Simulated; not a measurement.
**Surface bands of Rh(111), 11 layers**

Aim: the slab bands of Rh(111), 11 layers, with their weight on the outer layers.

Calculated with an electronic-structure code; plane-wave DFT, PBE, built-in PAW, in the first sound run; inputs show where later runs differ.

Experimental background.

“Anisotropic work function of elemental crystals” (2019, arxiv:1902.07811) quotes from earlier work for Rh (clean (111) face, a compiled value): work function (clean (111) face, a compiled value) 5.46 eV.

## 1. The starting structure

The cell holds 11 atoms: 11 Rh. Cell: a = 2.687 Å, b = 2.687 Å, c = 39.939 Å, α = 90.0°, β = 90.0°, γ = 60.0°. Vacuum lies along c.

## 2. Relaxing the slab

The structure is relaxed first, because levels and dipoles at a surface follow the positions of the outer atoms.

File input.yaml:

```yaml
crystal:
  lattice:
    - [2.6870057685, 0.0, 0.0]
    - [1.3435028843, 2.3270152556, 0.0]
    - [0.0, 0.0, 39.9393102292]
  atoms:
    - { symbol: Rh, position: [0.6666666667, 0.6666666667, 0.2253418987] }
    - { symbol: Rh, position: [0.0, 0.0, 0.280273519] }
    - { symbol: Rh, position: [0.3333333333, 0.3333333333, 0.3352051392] }
    - { symbol: Rh, position: [0.6666666667, 0.6666666667, 0.3901367595] }
    - { symbol: Rh, position: [0.0, 0.0, 0.4450683797] }
    - { symbol: Rh, position: [0.3333333333, 0.3333333333, 0.5] }
    - { symbol: Rh, position: [0.6666666667, 0.6666666667, 0.5549316203] }
    - { symbol: Rh, position: [0.0, 0.0, 0.6098632405] }
    - { symbol: Rh, position: [0.3333333333, 0.3333333333, 0.6647948608] }
    - { symbol: Rh, position: [0.6666666667, 0.6666666667, 0.719726481] }
    - { symbol: Rh, position: [0.0, 0.0, 0.7746581013] }
kpoints:
  mp_grid: { grid: [18, 18, 1] }
hamiltonian:
  xc: pbe
scf:
  occupations: { method: fermi_dirac, width: 0.1 }
  convergence: { dr2_threshold: 1.0e-08 }
efield:
  axis: 3
  dipole_correction: true
  ramp_position: 0.97
  ramp_width: 0.06
relax:
  f_tol: 0.01
  max_steps: 60
  constraints: [{ sites: [3, 4, 5, 6, 7] }]
output:
  write_potential: true
  write_density: true
  volumetric_format: npy
```

Command:

```sh
$ dft run input.yaml --threads 4 --pin off --max-ram 12288MiB --backend cpu --events-out ev --progress --plain --runs-dir out
```

Numbers of over 12 decimals in the logs are rounded to 6 here.

The log of the run:

```text
Engine: dft, aarch64-unknown-linux-gnu
Pseudopotentials: kind: paw
Pseudopotential: Rh, paw, valence charge 17, recommended cutoff 420 eV (normal), Rh.paw
Functional definition: PBE
  parameter kappa = 0.804
  parameter beta = 0.066725
  exchange = pbe_x(kappa = kappa, mu = beta*pi^2/3)
  correlation = pbe_c(beta = beta)
Crystal: 11 atoms, lattice volume = 249.729 Å³
Basis set: ecut = 420 eV, 4939 PW (Γ), exchange–correlation on 36×36×540 points (8 copies of the dense FFT grid, shifted against one another)
Bands: 113, of which v1, the nominal top of the filled ones, is band 94 counted from 1 (93 counted from 0)
Symmetry: 6 space group operations
k-points: 37 of 324 (time reversal used)
Non-local potential: Rh, projectors of the file, l = 0: 3, l = 1: 2, l = 2: 2, l = 3: 1
PAW form: soft (Blöchl's): semilocal exchange-correlation on the pseudo side does not see the compensation charge
PAW one-centre angular grid: Rh, 590 points (default); XC on 64 Gauss nodes
Initial density: superposition of atomic densities (neutral atoms: chi_scale 0, normalization atom), corrected by the library's trained network
Initial wavefunctions: pseudopotential atomic-orbital guess
Functional: x = pbe(κ = 0.804, μ = 0.219515), c = pbe(β = 0.066725)
SCF iter   1: F=—  HF=-70430.386017 eV  |F-HF|=—  |Δ(HF+E_count)|=         —  Δρ=5.16e-3  dr2=9.56e-1  ethr=1.77e-3  p=0.000 e·Å  D=2.88e-13 V/Å  ΔV_dip=-0.00 eV  dr2_dipole=6.52e-7  V_vac-E_F(+/−)=5.02/5.02 eV  ⟨swp⟩=7.7  Hψ=18248  notcnv=0  defer=67
efield: sawtooth ramp at fractional position 0.9700 (set: `efield.ramp_position`, or a place that a band, a saddle search or an elastic batch's reference lends), width 0.0600; the density the first Hamiltonian is built on has a dipole p = 0.000 e·Å; the dipole correction subtracts the counter field D = 2.88e-13 V/Å, which shifts the + side's vacuum level by -0.00 eV against the − side's; the planar-averaged density in the ramp window peaks in size at 8.3e-6 e/Å³
preconditioner: auto → LDOS  [metal: Δε(μ)=0.011 eV  Ē_g=6.094 eV  σ=0.100 eV  W_gap=0.03  n_scr=32 (ndim 8)  ℏωp=23.4 eV  f_vac=0.372  D(μ)=15.97/eV (n_scr^D=204)  β→1.0]
SCF iter   2: F=—  HF=-70430.383963 eV  |F-HF|=—  |Δ(HF+E_count)|=   2.05e-3  Δρ=1.96e-3  dr2=6.30e-3  ethr=5.11e-4  p=-0.000 e·Å  D=-8.26e-6 V/Å  ΔV_dip=0.00 eV  dr2_dipole=1.93e-7  V_vac-E_F(+/−)=5.17/5.17 eV  ⟨swp⟩=1.8  Hψ=4879  notcnv=0  defer=108
SCF iter   3: F=—  HF=-70430.382939 eV  |F-HF|=—  |Δ(HF+E_count)|=   1.02e-3  Δρ=1.24e-3  dr2=6.04e-3  ethr=3.37e-6  p=-0.000 e·Å  D=-1.29e-6 V/Å  ΔV_dip=0.00 eV  dr2_dipole=5.83e-7  V_vac-E_F(+/−)=5.17/5.17 eV  ⟨swp⟩=3.0  Hψ=9079  notcnv=0  defer=108
SCF iter   4: F=—  HF=-70430.382106 eV  |F-HF|=—  |Δ(HF+E_count)|=   8.32e-4  Δρ=2.27e-4  dr2=3.99e-4  ethr=3.23e-6  p=-0.000 e·Å  D=-1.49e-6 V/Å  ΔV_dip=0.00 eV  dr2_dipole=5.36e-8  V_vac-E_F(+/−)=5.17/5.17 eV  ⟨swp⟩=2.0  Hψ=5850  notcnv=0  defer=108
SCF iter   5: F=—  HF=-70430.382107 eV  |F-HF|=—  |Δ(HF+E_count)|=   3.92e-7  Δρ=1.21e-4  dr2=8.19e-5  ethr=2.13e-7  p=-0.000 e·Å  D=-8.20e-7 V/Å  ΔV_dip=0.00 eV  dr2_dipole=6.72e-9  V_vac-E_F(+/−)=5.17/5.17 eV  ⟨swp⟩=2.6  Hψ=6479  notcnv=0  defer=108
SCF iter   6: F=—  HF=-70430.382093 eV  |F-HF|=—  |Δ(HF+E_count)|=   1.36e-5  Δρ=3.90e-5  dr2=8.56e-6  ethr=4.38e-8  p=-0.000 e·Å  D=-2.72e-7 V/Å  ΔV_dip=0.00 eV  dr2_dipole=1.50e-11  V_vac-E_F(+/−)=5.17/5.17 eV  ⟨swp⟩=2.0  Hψ=5776  notcnv=0  defer=108
SCF iter   7: F=—  HF=-70430.382360 eV  |F-HF|=—  |Δ(HF+E_count)|=   2.67e-4  Δρ=1.30e-5  dr2=5.45e-7  ethr=4.58e-9  p=-0.000 e·Å  D=-1.04e-7 V/Å  ΔV_dip=0.00 eV  dr2_dipole=3.08e-10  V_vac-E_F(+/−)=5.17/5.17 eV  ⟨swp⟩=2.1  Hψ=6021  notcnv=0  defer=108
SCF iter   8: F=—  HF=-70430.382361 eV  |F-HF|=—  |Δ(HF+E_count)|=   4.55e-7  Δρ=3.83e-6  dr2=2.93e-8  ethr=2.92e-10  p=-0.000 e·Å  D=-4.86e-8 V/Å  ΔV_dip=0.00 eV  dr2_dipole=2.06e-11  V_vac-E_F(+/−)=5.16/5.16 eV  ⟨swp⟩=2.4  Hψ=6912  notcnv=0  defer=107
SCF iter   9: F=-70430.382361 eV  HF=-70430.382361 eV  |F-HF|=5.57e-9  |Δ(HF+E_count)|=   6.91e-8  Δρ=9.41e-7  dr2=6.53e-9  ethr=5.35e-12  p=-0.000 e·Å  D=-1.17e-8 V/Å  ΔV_dip=0.00 eV  dr2_dipole=5.20e-12  V_vac-E_F(+/−)=5.16/5.16 eV  ⟨swp⟩=10.2  Hψ=30741  notcnv=0
SCF 1 converged in 9 iterations: F = -70430.382361 eV  dr2 = 6.53e-9
  greatest PAW one-centre occupation: 1.000 electrons in one spin orbital (limit 2), on the Rh atom at site 7 (counted from 0), in its partial waves of l = 0
relax step   1: F+E_penalty+E_count = -70430.38236083 eV  Δ(F+E_penalty+E_count) = +0.000e0 eV  max|allowed force component| = 1.876e-1 eV/Å  Δτ_max = 0.0000 Å  (9 SCF iters, accepted)
Initial density: handed on by an earlier stage of this run
Initial wavefunctions: those handed on with the density
iter 1 solved again at ethr=3.73e-4 eV; its pass at ethr=3.10e-3 eV (dr2=6.97e-1 eV) is discarded
SCF iter   1: F=—  HF=-70430.418843 eV  |F-HF|=—  |Δ(HF+E_count)|=         —  Δρ=1.03e-2  dr2=7.61e-1  ethr=3.73e-4  p=-0.000 e·Å  D=-1.17e-8 V/Å  ΔV_dip=0.00 eV  dr2_dipole=2.67e-12  V_vac-E_F(+/−)=5.17/5.17 eV  ⟨swp⟩=1.7  Hψ=13769  notcnv=0  defer=118
efield: sawtooth ramp at fractional position 0.9700 (set: `efield.ramp_position`, or a place that a band, a saddle search or an elastic batch's reference lends), width 0.0600; the density the first Hamiltonian is built on has a dipole p = -0.000 e·Å; the dipole correction subtracts the counter field D = -1.17e-8 V/Å, which shifts the + side's vacuum level by +0.00 eV against the − side's; the planar-averaged density in the ramp window peaks in size at 3.4e-6 e/Å³
preconditioner: auto → LDOS  [metal: Δε(μ)=0.006 eV  Ē_g=6.052 eV  σ=0.100 eV  W_gap=0.01  n_scr=32 (ndim 8)  ℏωp=23.4 eV  f_vac=0.370  D(μ)=15.90/eV (n_scr^D=204)  β→1.0]
SCF iter   2: F=—  HF=-70430.407370 eV  |F-HF|=—  |Δ(HF+E_count)|=   1.15e-2  Δρ=4.94e-3  dr2=7.93e-2  ethr=3.73e-4  p=-0.000 e·Å  D=-4.06e-7 V/Å  ΔV_dip=0.00 eV  dr2_dipole=1.23e-10  V_vac-E_F(+/−)=5.12/5.12 eV  ⟨swp⟩=2.0  Hψ=6129  notcnv=0  defer=118
SCF iter   3: F=—  HF=-70430.399246 eV  |F-HF|=—  |Δ(HF+E_count)|=   8.12e-3  Δρ=3.09e-3  dr2=3.98e-2  ethr=4.24e-5  p=0.000 e·Å  D=4.03e-7 V/Å  ΔV_dip=-0.00 eV  dr2_dipole=2.68e-10  V_vac-E_F(+/−)=5.20/5.20 eV  ⟨swp⟩=3.1  Hψ=8899  notcnv=0  defer=118
SCF iter   4: F=—  HF=-70430.393347 eV  |F-HF|=—  |Δ(HF+E_count)|=   5.90e-3  Δρ=3.50e-4  dr2=9.17e-4  ethr=2.13e-5  p=0.000 e·Å  D=9.28e-8 V/Å  ΔV_dip=-0.00 eV  dr2_dipole=6.58e-12  V_vac-E_F(+/−)=5.16/5.16 eV  ⟨swp⟩=2.2  Hψ=6171  notcnv=0  defer=118
[...]
SCF 2 converged in 9 iterations: F = -70430.393436 eV  dr2 = 9.05e-9
  greatest PAW one-centre occupation: 1.000 electrons in one spin orbital (limit 2), on the Rh atom at site 5 (counted from 0), in its partial waves of l = 0
relax step   2: F+E_penalty+E_count = -70430.39343625 eV  Δ(F+E_penalty+E_count) = -1.108e-2 eV  max|allowed force component| = 1.010e-1 eV/Å  Δτ_max = 0.0806 Å  (9 SCF iters, accepted)
SCF iter   1: F=—  HF=-70430.399702 eV  |F-HF|=—  |Δ(HF+E_count)|=         —  Δρ=3.71e-3  dr2=1.48e-1  ethr=5.01e-4  p=0.000 e·Å  D=1.68e-9 V/Å  ΔV_dip=-0.00 eV  dr2_dipole=3.24e-13  V_vac-E_F(+/−)=5.16/5.16 eV  ⟨swp⟩=3.8  Hψ=7579  notcnv=0  defer=118
efield: sawtooth ramp at fractional position 0.9700 (set: `efield.ramp_position`, or a place that a band, a saddle search or an elastic batch's reference lends), width 0.0600; the density the first Hamiltonian is built on has a dipole p = 0.000 e·Å; the dipole correction subtracts the counter field D = 1.68e-9 V/Å, which shifts the + side's vacuum level by -0.00 eV against the − side's; the planar-averaged density in the ramp window peaks in size at 1.8e-6 e/Å³
preconditioner: auto → LDOS  [metal: Δε(μ)=0.011 eV  Ē_g=6.065 eV  σ=0.100 eV  W_gap=0.03  n_scr=32 (ndim 8)  ℏωp=23.4 eV  f_vac=0.371  D(μ)=16.01/eV (n_scr^D=204)  β→1.0]
SCF iter   2: F=—  HF=-70430.398157 eV  |F-HF|=—  |Δ(HF+E_count)|=   1.54e-3  Δρ=1.67e-3  dr2=7.78e-3  ethr=7.94e-5  p=-0.000 e·Å  D=-3.80e-9 V/Å  ΔV_dip=0.00 eV  dr2_dipole=6.90e-14  V_vac-E_F(+/−)=5.17/5.17 eV  ⟨swp⟩=1.9  Hψ=5215  notcnv=0  defer=119
SCF iter   3: F=—  HF=-70430.396993 eV  |F-HF|=—  |Δ(HF+E_count)|=   1.16e-3  Δρ=1.07e-3  dr2=3.69e-3  ethr=4.16e-6  p=0.000 e·Å  D=9.28e-8 V/Å  ΔV_dip=-0.00 eV  dr2_dipole=2.30e-10  V_vac-E_F(+/−)=5.14/5.14 eV  ⟨swp⟩=3.0  Hψ=8612  notcnv=0  defer=119
SCF iter   4: F=—  HF=-70430.396362 eV  |F-HF|=—  |Δ(HF+E_count)|=   6.31e-4  Δρ=1.16e-4  dr2=8.64e-5  ethr=1.97e-6  p=0.000 e·Å  D=1.47e-7 V/Å  ΔV_dip=-0.00 eV  dr2_dipole=7.01e-13  V_vac-E_F(+/−)=5.16/5.16 eV  ⟨swp⟩=2.0  Hψ=6090  notcnv=0  defer=119
SCF iter   5: F=—  HF=-70430.396327 eV  |F-HF|=—  |Δ(HF+E_count)|=   3.50e-5  Δρ=5.39e-5  dr2=1.44e-5  ethr=4.62e-8  p=0.000 e·Å  D=7.89e-8 V/Å  ΔV_dip=-0.00 eV  dr2_dipole=5.44e-12  V_vac-E_F(+/−)=5.16/5.16 eV  ⟨swp⟩=3.0  Hψ=7669  notcnv=0  defer=119
SCF iter   6: F=—  HF=-70430.396604 eV  |F-HF|=—  |Δ(HF+E_count)|=   2.77e-4  Δρ=2.35e-5  dr2=3.97e-6  ethr=7.69e-9  p=0.000 e·Å  D=4.06e-8 V/Å  ΔV_dip=-0.00 eV  dr2_dipole=2.18e-11  V_vac-E_F(+/−)=5.16/5.16 eV  ⟨swp⟩=2.3  Hψ=5673  notcnv=0  defer=119
SCF iter   7: F=—  HF=-70430.396604 eV  |F-HF|=—  |Δ(HF+E_count)|=   6.50e-7  Δρ=6.00e-6  dr2=2.33e-7  ethr=2.13e-9  p=0.000 e·Å  D=1.33e-8 V/Å  ΔV_dip=-0.00 eV  dr2_dipole=2.71e-12  V_vac-E_F(+/−)=5.16/5.16 eV  ⟨swp⟩=1.3  Hψ=4186  notcnv=0  defer=119
SCF iter   8: F=—  HF=-70430.396605 eV  |F-HF|=—  |Δ(HF+E_count)|=   1.34e-7  Δρ=2.30e-6  dr2=1.34e-8  ethr=1.24e-10  p=0.000 e·Å  D=1.87e-9 V/Å  ΔV_dip=-0.00 eV  dr2_dipole=1.31e-11  V_vac-E_F(+/−)=5.16/5.16 eV  ⟨swp⟩=2.1  Hψ=6169  notcnv=0  defer=119
SCF iter   9: F=-70430.396605 eV  HF=-70430.396605 eV  |F-HF|=1.54e-9  |Δ(HF+E_count)|=   4.30e-8  Δρ=6.08e-7  dr2=1.72e-9  ethr=5.35e-12  p=0.000 e·Å  D=3.60e-9 V/Å  ΔV_dip=-0.00 eV  dr2_dipole=5.60e-12  V_vac-E_F(+/−)=5.16/5.16 eV  ⟨swp⟩=9.6  Hψ=28791  notcnv=0
SCF 3 converged in 9 iterations: F = -70430.396605 eV  dr2 = 1.72e-9
relax step   3: F+E_penalty+E_count = -70430.39660455 eV  Δ(F+E_penalty+E_count) = -3.168e-3 eV  max|allowed force component| = 7.335e-3 eV/Å  Δτ_max = 0.0283 Å  (9 SCF iters, accepted)
NSCF: frozen V_eff on 37 k-points
the band table was solved once a step of the walk had ended and its energy, with any forces and stress, was formed, with the checks that follow a solve (20853 applications of the Hamiltonian). They found nothing against the state; the energy, forces and stress were not computed again (output.eigenvalues in the input reference)
WARN: The output density's exchange-correlation potential varies sharply where the density is thin. Do not read a vacuum level from v_tot or v_xc, or from such a field of the output density. On a cell that repeats whose density bears no net charge and no dipole along the vacuum's axis use v_es (v_loc + v_h of the components); under efield.dipole_correction with no amplitude use v_es + v_field, which holds any externa [...]
SCF converged after 9 iterations
Free energy (F): -70430.396605 eV
Harris-Foulkes:  -70430.396605 eV  (|F-HF|=1.54e-9)
Internal energy: -70429.864953 eV  (E = F + TS)
E sigma→0 (E₀):  -70430.130779 eV
Entropy (-TS):   -0.531651 eV (-48.332 meV/atom)
Fermi energy:    11.529083 eV
Dipole field:    D = 0.000003 V/Å  (p = 0.000004 e·Å, saw-weighted, corrected)
Work function:   Φ+ = 5.1597 eV   Φ− = 5.1598 eV
Levels:          The Fermi level and band energies are counted from a zero that moves with the ramp; work functions are not
--- Per-component energies (eV) ---
  E_band       = -2948.666632
  E_kinetic    = 6304.211409
  E_local      = -542274.122490  (includes V_loc(G=0)·N_el)
  E_nonlocal   = 3903.176559
  E_hartree    = 267581.413458
  E_xc         = -2438.962408
  E_vxc        = -3061.552118  (∫ρ·V_xc dr)
  E_paw        = -39456.811256  (= ΣΔE_a)
  E_vpaw       = -2983.227235  (= ΣTr[D̂ρ^β])
  E_aug_tail   = 0.009382  (compensation charges beyond the density's cutoff)
  E_efield     = 0.000000  (sawtooth field / dipole correction)
  E_vefield    = 0.000000  (∫n·V_field dr)
  E_ewald      = 235951.220392
  E_smearing   = -0.531651  (= −TS)
  E_closure    = -0.000000  (closes the sum)
  Σ components = -70430.396605   (vs F -70430.396605, Δ=0.00e0)
--- Forces (eV/Å), atoms counted from 1 ---
  atom   1  Rh     0.00000000     0.00000000    -0.00097771
  atom   2  Rh     0.00000000    -0.00000000     0.00243138
  atom   3  Rh    -0.00000000     0.00000000    -0.00733492
  atom   4  Rh     0.00000000    -0.00000000    -0.22880137
  atom   5  Rh    -0.00000000    -0.00000000    -0.03251036
  atom   6  Rh     0.00000000     0.00000000     0.00000023
  atom   7  Rh     0.00000000     0.00000000     0.03251030
  atom   8  Rh    -0.00000000     0.00000000     0.22880150
  atom   9  Rh    -0.00000000    -0.00000000     0.00733485
  atom  10  Rh    -0.00000000     0.00000000    -0.00243154
  atom  11  Rh    -0.00000000    -0.00000000     0.00097786
  max |Σ_I F_I| component: 2.18e-7 eV/Å
--- Band table (eV; the first three rows and the last of 37) ---
  k-point 0: bands = [... 90 lower, 10.5402, 10.5440, 10.5440, 10.6605, 10.6750, 10.6750, 10.9043, 10.9043, ... 15 higher]
  k-point 1: bands = [... 90 lower, 10.5197, 10.5347, 10.6021, 10.6114, 10.7165, 10.7809, 10.8149, 10.9224, ... 15 higher]
  k-point 2: bands = [... 90 lower, 10.2610, 10.4043, 10.4526, 10.5387, 10.6309, 10.6451, 10.7812, 10.7983, ... 15 higher]
  k-point 36: bands = [... 90 lower, 11.5618, 11.6193, 11.6193, 11.7404, 11.7926, 11.7926, 11.9092, 11.9251, ... 15 higher]
--- Relaxed structure (3 steps of the walk, 3 accepted, 0 SCFs on fresh bases) ---
  F+E_penalty+E_count = -70430.39660455 eV   max|allowed force component| = 7.335e-3 eV/Å
  atoms:
    - { symbol: Rh, position: [0.666667, 0.666667, 0.224293] }
    - { symbol: Rh, position: [4.160124660244141e-19, -8.320249320333331e-19, 0.278964] }
    - { symbol: Rh, position: [0.333333, 0.333333, 0.334221] }
    - { symbol: Rh, position: [0.666667, 0.666667, 0.3901367595] }
    - { symbol: Rh, position: [0.0, 0.0, 0.4450683797] }
    - { symbol: Rh, position: [0.333333, 0.333333, 0.5] }
    - { symbol: Rh, position: [0.666667, 0.666667, 0.5549316203] }
    - { symbol: Rh, position: [0.0, 0.0, 0.6098632405] }
    - { symbol: Rh, position: [0.333333, 0.333333, 0.665779] }
    - { symbol: Rh, position: [0.666667, 0.666667, 0.721036] }
    - { symbol: Rh, position: [-3.3308798023602e-19, 6.6617596045964225e-19, 0.775707] }
```

It took 1.8 min on 4 threads of Arm Neoverse V1, shared host; peak memory 1.3 GiB.

Relaxation path:

```tsv
step	energy less that of the first step (eV)	largest force component (eV/Å)
1	0.0000	0.1876
2	-0.0111	0.1010
3	-0.0142	0.0073
```

The run keeps the 6 symmetry operations that it works with, so distortions that break them were not tested.

The atoms that moved most (Å):

```tsv
atom	dx	dy	dz	length
Rh2	0.000	0.000	-0.052	0.052
Rh10	0.000	0.000	0.052	0.052
Rh1	0.000	0.000	-0.042	0.042
Rh11	0.000	0.000	0.042	0.042
Rh3	0.000	0.000	-0.039	0.039
Rh9	0.000	0.000	0.039	0.039
```

The relaxed structure:

```cif
data_structure
_symmetry_space_group_name_H-M 'P 1'
_symmetry_Int_Tables_number 1
_cell_length_a 2.6870
_cell_length_b 2.6870
_cell_length_c 39.9393
_cell_angle_alpha 90.000
_cell_angle_beta 90.000
_cell_angle_gamma 60.000
_cell_volume 249.73
loop_
_atom_site_label
_atom_site_type_symbol
_atom_site_fract_x
_atom_site_fract_y
_atom_site_fract_z
_atom_site_occupancy
Rh1 Rh 0.66667 0.66667 0.22429 1
Rh2 Rh 0.00000 0.00000 0.27896 1
Rh3 Rh 0.33333 0.33333 0.33422 1
Rh4 Rh 0.66667 0.66667 0.39014 1
Rh5 Rh 0.00000 0.00000 0.44507 1
Rh6 Rh 0.33333 0.33333 0.50000 1
Rh7 Rh 0.66667 0.66667 0.55493 1
Rh8 Rh 0.00000 0.00000 0.60986 1
Rh9 Rh 0.33333 0.33333 0.66578 1
Rh10 Rh 0.66667 0.66667 0.72104 1
Rh11 Rh 0.00000 0.00000 0.77571 1
```

Numbers from this step:

```
energy at zero smearing   : -70430.1308 eV
work function, upper face : 5.160 eV
```

The relaxation took 3 steps and lowered the energy by 0.014 eV; the largest force on the free atoms ends at 0.0073 eV/Å.

The work function of the upper face is 5.16 eV.

(Continued in part 2 of 3.)

[Logs are printed without paths, hosts, clocks, repeated set-up lines and the standing remarks that a program may print on its own settings, such as how far it seeks lower states.]

[Hosts, paths, dates, database ids (printed as entryN), source tags and the programs' standing remarks are cut or masked in the printed files.]

[Maps of the electrostatic potential energy from the program leave out the sawtooth potential of an applied field or a dipole correction, so their vacuum need not be flat; planar profiles and work functions include it.]
